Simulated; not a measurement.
# EuZn2As2: which magnetic order is lowest, part 2 of 2

A self-consistent run ends on one state, which hangs on the start. Several orders of EuZn2As2 are therefore started and their energies compared.

Plane-wave spin-polarised DFT; first run at PBE with U = 6 eV on Eu f; each input names its own settings.

So far. Step 2 (Order 1, typed as ferro +): The run ends ferromagnetic, with moments up to 6.89 μB.

In doubt: couplings from runs with rigid moments are approximate, which bears on exchange couplings and what follows from them.

**3. Start 2: antiferro q=(0,1/2,0) +−**

Level of this step: PBE with U = 6 eV on Eu f; plane-wave spin-polarised DFT, collinear, default PAW files, self-consistent single point.

Wavevectors q are in fractions of the reciprocal vectors of the first cell as typed.

Opposed moments come next; the k mesh has the same density, so that energies compare.

This order needs a doubled cell of 10 atoms.

input.yaml reads:

```yaml
crystal:
  lattice:
    - [4.2070070711, 0.0, 0.0]
    - [-4.207007071, 7.2867499948, 0.0]
    - [0.0, 0.0, 7.0875974526]
  atoms:
    - { symbol: Eu, position: [0.0, 0.0, 0.0], spin: 7.0 }
    - { symbol: Eu, position: [0.0, 0.5, 0.0], spin: -7.0 }
    - { symbol: Zn, position: [0.66666667, 0.166666665, 0.36750673] }
    - { symbol: Zn, position: [0.66666667, 0.666666665, 0.36750673] }
    - { symbol: Zn, position: [0.33333333, 0.333333335, 0.63249327] }
    - { symbol: Zn, position: [0.33333333, 0.833333335, 0.63249327] }
    - { symbol: As, position: [0.66666667, 0.166666665, 0.73305313] }
    - { symbol: As, position: [0.66666667, 0.666666665, 0.73305313] }
    - { symbol: As, position: [0.33333333, 0.333333335, 0.26694687] }
    - { symbol: As, position: [0.33333333, 0.833333335, 0.26694687] }
magnetization:
  spin_polarized: true
kpoints:
  mp_grid: { grid: [10, 5, 6] }
hamiltonian:
  xc: pbe
  hubbard: { sites: [{ species: Eu, l: f, u_eff: 6.0 }] }
scf:
  occupations: { method: fermi_dirac, width: 0.15 }
  lower_state_search: "off"
checkpoint:
  write: ground.run
  compress: false
  write_wavefunctions: false
  write_every: 100000
```

Started as:

```console
$ dft run input.yaml --threads 4 --pin off --max-ram 8192MiB --backend cpu --events-out ev --progress --plain --runs-dir out
```

Numbers of over 12 decimals in the logs are rounded to 6 here.

The log of the run:

```text
[...]
Crystal: 10 atoms, lattice volume = 217.273 Å³
Basis set: ecut = 420 eV, 4205 PW (Γ)
Bands: 94, of which v1, the nominal top of the filled ones, is band 71 counted from 1 (70 counted from 0)
Symmetry: 4 space group operations
[...]
k-points: 96 of 300
[...]
Starting moments: Σ|m| = 14 μB on 2 of 10 sites
Starting magnetic order: antiferromagnet; a translation exchanges its spin sublattices: spin-degenerate at every k-point
[...]
SCF iter   1: F=—  HF=-50238.791939 eV  |F-HF|=—  |Δ(HF+E_count)|=         —  Δρ=1.75e-1 (↑1.75e-1 ↓1.75e-1)  dr2=1.66e1  dr2_m=5.90e1  M=0.000 μB ∫|m|=14.947 μB  β_m=1.00  ethr=3.10e-3  ⟨swp⟩=5.9  Hψ=36166  notcnv=0
[...]
SCF iter   2: F=—  HF=-50223.411102 eV  |F-HF|=—  |Δ(HF+E_count)|=    1.54e1  Δρ=3.04e-2 (↑3.04e-2 ↓3.04e-2)  dr2=6.82e0  dr2_m=1.20e0  M=0.000 μB ∫|m|=14.577 μB  β_m=1.00  ethr=3.10e-3  ⟨swp⟩=4.0  Hψ=28919  notcnv=0  defer=46
[...]
spin=Collinear: Resta preconditioning applied to the charge; magnetization (m = ρ↑ − ρ↓) channel mixes plain (no charge-response kernel on spin).
SCF iter   3: F=—  HF=-50227.391426 eV  |F-HF|=—  |Δ(HF+E_count)|=    3.98e0  Δρ=8.22e-3 (↑8.22e-3 ↓8.22e-3)  dr2=1.50e0  dr2_m=8.97e-3  M=0.000 μB ∫|m|=14.402 μB  β_m=1.00  ethr=3.10e-3  ⟨swp⟩=3.1  Hψ=19048  notcnv=0  defer=633
[...]
SCF iter   5: F=—  HF=-50237.124375 eV  |F-HF|=—  |Δ(HF+E_count)|=    4.35e0  Δρ=3.71e-3 (↑3.71e-3 ↓3.71e-3)  dr2=5.85e-2  dr2_m=1.64e-2  M=0.000 μB ∫|m|=14.315 μB  β_m=0.30  ethr=4.57e-5  ⟨swp⟩=3.0  Hψ=21535  notcnv=0  defer=615
[...]
spin-set hold released at iteration 5 (site moments contracting): the magnetisation degrees of freedom join the quasi-Newton model from the next iteration; the mixer history was flushed
SCF iter   6: F=—  HF=-50238.411743 eV  |F-HF|=—  |Δ(HF+E_count)|=    1.29e0  Δρ=3.85e-3 (↑3.85e-3 ↓3.85e-3)  dr2=3.09e-2  dr2_m=2.39e-2  M=0.000 μB ∫|m|=14.298 μB  β_m=0.61  ethr=4.12e-5  ⟨swp⟩=2.1  Hψ=16779  notcnv=0  defer=615
[...]
SCF iter  14: F=-50239.942493 eV  HF=-50239.942493 eV  |F-HF|=1.48e-9  |Δ(HF+E_count)|=   2.42e-7  Δρ=1.71e-6 (↑1.71e-6 ↓1.71e-6)  dr2=1.47e-8  dr2_m=2.52e-9  M=0.000 μB ∫|m|=14.274 μB  ethr=7.04e-11  ⟨swp⟩=14.2  Hψ=42942  notcnv=0
SCF 1, on 94 bands, converged in 14 iterations: F = -50239.942493 eV; the run's SCF on all bands comes behind
[...]
SCF converged after 14 iterations
Magnetization: 0.0000 μB (71.0000 up, 71.0000 down)
Absolute magnetization: 14.2776 μB (∫|ρ↑−ρ↓|, with the PAW one-centre terms)
[...]
Per-site moments (μB) at R_I (Å): [(6.886325, 1.270028), (-6.886325, 1.270028), (0.00211727, 1.044172), (-0.00211727, 1.044172), (-0.00211727, 1.044172), (0.00211727, 1.044172), (-0.00455807, 1.044172), (0.00455807, 1.044172), (0.00455807, 1.044172), (-0.00455807, 1.044172)]
Free energy (F): -50239.942493 eV
[...]
Internal energy: -50239.909215 eV  (E = F + TS)
E sigma→0 (E₀):  -50239.925854 eV
Entropy (-TS):   -0.033278 eV (-3.328 meV/atom)
Fermi energy:    10.671167 eV
[...]
--- Band table (eV; the first three rows and the last of 192) ---
  k-point 0 ↑: bands = [... 67 lower, 8.9534, 10.5548, 10.5597, 10.5631, 10.8519, 10.9682, 11.2939, 12.3852, ... 19 higher]
  k-point 1 ↑: bands = [... 67 lower, 9.1214, 9.8196, 10.3912, 10.3948, 10.7981, 11.0506, 11.8871, 12.6682, ... 19 higher]
  k-point 2 ↑: bands = [... 67 lower, 9.2800, 9.4181, 10.0295, 10.0305, 10.7588, 11.2152, 12.1601, 12.4941, ... 19 higher]
  k-point 95 ↓: bands = [... 67 lower, 8.6286, 8.7085, 8.8957, 8.9038, 12.6609, 12.7399, 12.8601, 13.1477, ... 19 higher]
Bands: 96, of which v1, the nominal top of the filled ones, is band 71 counted from 1 (70 counted from 0)
[...]
SCF iter   3: F=-50239.942493 eV  HF=-50239.942493 eV  |F-HF|=5.06e-9  |Δ(HF+E_count)|=   7.41e-9  Δρ=6.41e-7 (↑6.41e-7 ↓6.41e-7)  dr2=4.55e-9  dr2_m=1.42e-10  M=0.000 μB ∫|m|=14.274 μB  ethr=6.20e-12  ⟨swp⟩=2.0  Hψ=27617  notcnv=0
SCF 2 converged in 3 iterations: F = -50239.942493 eV  dr2 = 4.55e-9
SCF converged after 17 iterations (14 of them on 94 bands)
Magnetization: 0.0000 μB (71.0000 up, 71.0000 down)
Absolute magnetization: 14.2776 μB (∫|ρ↑−ρ↓|, with the PAW one-centre terms)
[...]
Per-site moments (μB) at R_I (Å): [(6.886324, 1.270028), (-6.886324, 1.270028), (0.00211728, 1.044172), (-0.00211728, 1.044172), (-0.00211728, 1.044172), (0.00211728, 1.044172), (-0.00455784, 1.044172), (0.00455784, 1.044172), (0.00455784, 1.044172), (-0.00455784, 1.044172)]
Free energy (F): -50239.942493 eV
[...]
Internal energy: -50239.909214 eV  (E = F + TS)
E sigma→0 (E₀):  -50239.925853 eV
Entropy (-TS):   -0.033279 eV (-3.328 meV/atom)
Fermi energy:    10.671176 eV
[...]
--- Band table (eV; the first three rows and the last of 192) ---
  k-point 0 ↑: bands = [... 67 lower, 8.9534, 10.5548, 10.5597, 10.5632, 10.8519, 10.9682, 11.2939, 12.3852, ... 21 higher]
  k-point 1 ↑: bands = [... 67 lower, 9.1214, 9.8196, 10.3912, 10.3948, 10.7981, 11.0506, 11.8872, 12.6682, ... 21 higher]
  k-point 2 ↑: bands = [... 67 lower, 9.2800, 9.4181, 10.0295, 10.0305, 10.7588, 11.2152, 12.1601, 12.4941, ... 21 higher]
  k-point 95 ↓: bands = [... 67 lower, 8.6286, 8.7085, 8.8957, 8.9038, 12.6609, 12.7400, 12.8601, 13.1477, ... 21 higher]
Occupation matrices written to <dir>
```

It took 70 s on 4 threads of Arm Neoverse V2, shared host; peak memory 3 GiB; 4.6 min of CPU time.

Site moment by atom:

| atom | site moment (μB) |
| --- | --- |
| Eu1 | 6.89 |
| Eu2 | -6.89 |
| Zn3 | 0.00 |
| Zn4 | 0.00 |
| Zn5 | 0.00 |
| Zn6 | 0.00 |
| As7 | 0.00 |
| As8 | 0.00 |
| As9 | 0.00 |
| As10 | 0.00 |

The run ends antiferromagnetic, with moments up to 6.89 μB, 0.776 meV an atom above the first run in free energy.

**4. The states side by side**

Lowest of the starts tried; no proof of the ground state. Ranking, by row:

| typed order | final state | order kept | energy over the lowest (meV an atom) | energy (meV a magnetic atom) | largest moment (μB) | net moment (μB a cell) | atoms |
| --- | --- | --- | --- | --- | --- | --- | --- |
| ferro + | ferromagnetic | yes | 0 | 0 | 6.886 | 6.997 | 5 |
| antiferro q=(0,1/2,0) +- | antiferromagnetic | yes | 0.776 | 3.881 | 6.886 | 0 | 10 |

**5. Summary of results**

```
lowest state found                : ferromagnetic (typed ferro +)
largest site moment in that state : 6.89 μB
net moment a cell in that state   : 7 μB
next state                        : antiferromagnetic, 3.88 meV a magnetic atom higher
```

What this shows: Of the runs that finished, the ferromagnetic state from the start «ferro +» lies lowest, with moments up to 6.89 μB, 3.9 meV a magnetic atom below the next, an antiferromagnetic state. The moments on Eu change by no more than 1 % between the orders, so they keep their size. A coupling run on the lowest state with moments reads a negative rotation (-0.43 meV a cell at q = (0.00, 0.00, -0.50) of its cell, a point of a coarse mesh), so another order, collinear or not, may lie lower; for orders in the ranking the self-consistent energies outweigh this reading.

**Limits.** Only free energies at a smearing of 0.15 eV are compared; with states at the Fermi level the differences shift at zero width. Only 2 distinct collinear end states were compared; further patterns, canted and longer-period orders are not in the ranking. Computed site moments are spin alone, and a bulk measurement is set against the net moment of the parallel state; measured ones hold the orbital part as well. The cell is a computed entry of a database, at its computed volume; whether it is the phase that this substance takes at low temperature was not checked, so the results belong to this structure alone. The program's own search for lower states was off in the run that this rests on. The 4f shell is half filled, so it carries no orbital moment to first order.

Calculation against experiment:

| quantity | measured | PBE with U = 6 eV on Eu f |
| --- | --- | --- |
| moment (net of the parallel state, a Eu) (μB) | 7 | 7.00 (-0.0 %) |

Measured values from pmc:9427830 (2022).

How well it matches: The moment matches within 0.05 %. No cell relaxation is part of this session.

[Logs and program files are shortened in this print: banners, set-up blocks, solver, clock and traceback lines can be left out without a mark of their own.]

[Logs are printed without paths, hosts, clocks, repeated set-up lines and the standing remarks that a program may print on its own settings, such as how far it seeks lower states.]

[Hosts, paths, dates, database ids (printed as entryN), source tags and the programs' standing remarks are cut or masked in the printed files.]

[Where a cell is said to come from a database of computed structures, the database is the Materials Project.]
